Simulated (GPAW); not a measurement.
Two runs for the Cl K edge of atom 2 in KClO3 (R3m). Run A: GPAW, LDA, full core hole (charged cell), 10-atom cell with 5.8 Å between holes, 5×5×5 k points, dipole transitions, Gaussian full width 0.9 eV up to 4 eV, rising linearly to 3.5 eV at 25 eV. Run B differs in one choice.

Energy from the lowest empty level; intensity scaled to a mean of 1 over the first 20 eV:

```tsv
E (eV)	A	B
-2.0	0.00	0.00
-1.5	0.00	0.00
-1.0	0.17	0.14
-0.5	3.07	2.60
0.0	10.76	9.63
0.5	9.04	7.97
1.0	3.53	3.71
1.5	0.71	1.70
2.0	0.04	0.22
2.5	0.00	0.01
3.0	0.05	0.05
3.5	0.20	0.22
4.0	0.29	0.32
4.5	0.20	0.23
5.0	0.15	0.18
5.5	0.17	0.21
6.0	0.27	0.31
6.5	0.40	0.41
7.0	0.48	0.47
7.5	0.50	0.47
8.0	0.41	0.36
8.5	0.30	0.27
9.0	0.29	0.29
9.5	0.39	0.39
10.0	0.52	0.51
10.5	0.71	0.68
11.0	1.01	0.96
11.5	1.36	1.30
12.0	1.56	1.51
12.5	1.54	1.50
13.0	1.38	1.36
13.5	1.19	1.20
14.0	1.01	1.05
14.5	0.84	0.90
15.0	0.71	0.77
15.5	0.63	0.68
16.0	0.59	0.62
16.5	0.59	0.60
17.0	0.61	0.60
17.5	0.64	0.63
18.0	0.66	0.65
18.5	0.65	0.67
19.0	0.62	0.67
19.5	0.56	0.63
20.0	0.50	0.58
20.5	0.45	0.52
21.0	0.41	0.47
21.5	0.38	0.42
22.0	0.36	0.39
22.5	0.36	0.37
23.0	0.36	0.36
23.5	0.36	0.35
24.0	0.37	0.35
24.5	0.37	0.36
25.0	0.38	0.36
25.5	0.39	0.37
26.0	0.41	0.38
26.5	0.42	0.39
27.0	0.44	0.41
27.5	0.45	0.42
28.0	0.45	0.43
28.5	0.45	0.43
29.0	0.45	0.43
29.5	0.45	0.43
30.0	0.45	0.43
30.5	0.45	0.43
31.0	0.46	0.42
31.5	0.47	0.42
32.0	0.48	0.43
```

Question: What was changed?
a) the size of the supercell
b) the volume of the cell
c) the k mesh of the field
d) the broadening

(b): run B changes the volume scale from 1 to 0.94. The scaled spectrum changes by 13 % r.m.s. The highest intensity below 16 eV goes from 0.2 eV (11.63) to 0.2 eV (10.48). Other settings could leave a like mark; this is the one that was changed.

Measured cost of this study's runs, whether or not they are used above (GPAW, LDA, KClO3, cutoff 500 eV), all on 2 MPI ranks of Arm Neoverse N1, shared host:

| run | atoms | k-mesh | spectrum's k-mesh | empty bands | core hole | runs | wall time |
| --- | --- | --- | --- | --- | --- | --- | --- |
| SCF | 5 | 6×6×6 | – | – | – | 1 | 47 s |
| SCF | 10 | 4×4×4 | – | – | – | 4 | 1.8 to 2.6 min each |
| core-level spectrum | 10 | 4×4×4 | 5×5×5 | 109 | FCH | 1 | 13 min |
| core-level spectrum | 10 | 4×4×4 | 5×5×5 | 99 | FCH | 1 | 14 min |
| core-level spectrum | 10 | 4×4×4 | 5×5×5 | 103 | FCH | 1 | 11 min |
| core-level spectrum | 10 | 4×4×4 | 5×5×5 | 112 | FCH | 1 | 16 min |

[Banner, clock and machine lines of the logs are left out without a mark of their own.]

[Logs are printed without paths, hosts, clocks, repeated set-up lines and the standing remarks that a program may print on its own settings, such as how far it seeks lower states.]

[Hosts, paths, dates, database ids (printed as entryN), source tags and the programs' standing remarks are cut or masked in the printed files.]

[Lists of maxima count a maximum above −3 eV only where it reaches 4 % of the highest in the window and stands out from its surroundings by 2 % of it (1.5 % where it reaches 55 %); shoulders and weaker maxima are passed over, and of the rest the first, up to two pre-edge ones and the few strongest are named.]
